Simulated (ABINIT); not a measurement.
An input for ABINIT 10.8.3 (Te2W (P6_3/mmc)):

```
acell 3*1.0 Angstrom
rprim 
  3.561546647824 -0.000000000006 0.000000000000
  -1.780773323907 3.084389873782 0.000000000000
  0.000000000000 0.000000000000 14.847225700000
ntypat 2
znucl 52 74
natom 6
typat 1 1 1 1 2 2
xred 
  0.333333333333 0.666666666667 0.870815100000
  0.666666666667 0.333333333333 0.129184900000
  0.666666666667 0.333333333333 0.370815100000
  0.333333333333 0.666666666667 0.629184900000
  0.333333333333 0.666666666667 0.250000000000
  0.666666666667 0.333333333333 0.750000000000
pp_dirpath "pseudos"
pseudos "Te.upf, W.upf"
ecut 58
ngkpt 3 3 1
nshiftk 1
shiftk 0 0 0
kptopt 1
chksymbreak 0
istwfk *1
occopt 1
irdwfk 1
optdriver 3
nband 185
ecuteps 4
inclvkb 2
awtr 1
symchi 1
irdqps 1
gwcalctyp 28
nqptdm 2
qptdm 
  0.3333333333 0.0000000000 0.0000000000
  0.3333333333 0.3333333333 0.0000000000
indata_prefix "in"
outdata_prefix "out"
tmpdata_prefix "tmp"
```

```sh
OMP_NUM_THREADS=1 mpirun -n 4 abinit run.abi > log; mrgscr < mrgscr.stdin
```

**Question.** How long will it take on 4 MPI ranks of Intel Xeon Platinum 8488C (Sapphire Rapids), shared host, and how much memory?

It took 52 s; on shared hardware allow 26 s to 1.7 min. Peak host memory was 3.2 GiB.

[Paths, hosts, dates, memory and timing lines, banners, echoed tables and standing remarks are left out of the program output.]

[Logs are printed without paths, hosts, clocks, repeated set-up lines and the standing remarks that a program may print on its own settings, such as how far it seeks lower states.]

[Runs of the session that timed out or met a known fault of the program may be left out.]

[Hosts, paths, dates, database ids (printed as entryN), source tags and the programs' standing remarks are cut or masked in the printed files.]

[G0W0 gaps are taken among the corrected bands and points alone; a level outside them can change the order at an edge.]

[Where the unnamed code stands beside ABINIT at settings called matched, ABINIT's density can come from a denser mesh and the files from another edition; pairs whose starting gaps differed by over 0.03 eV were left out, so agreement reads better than it is.]
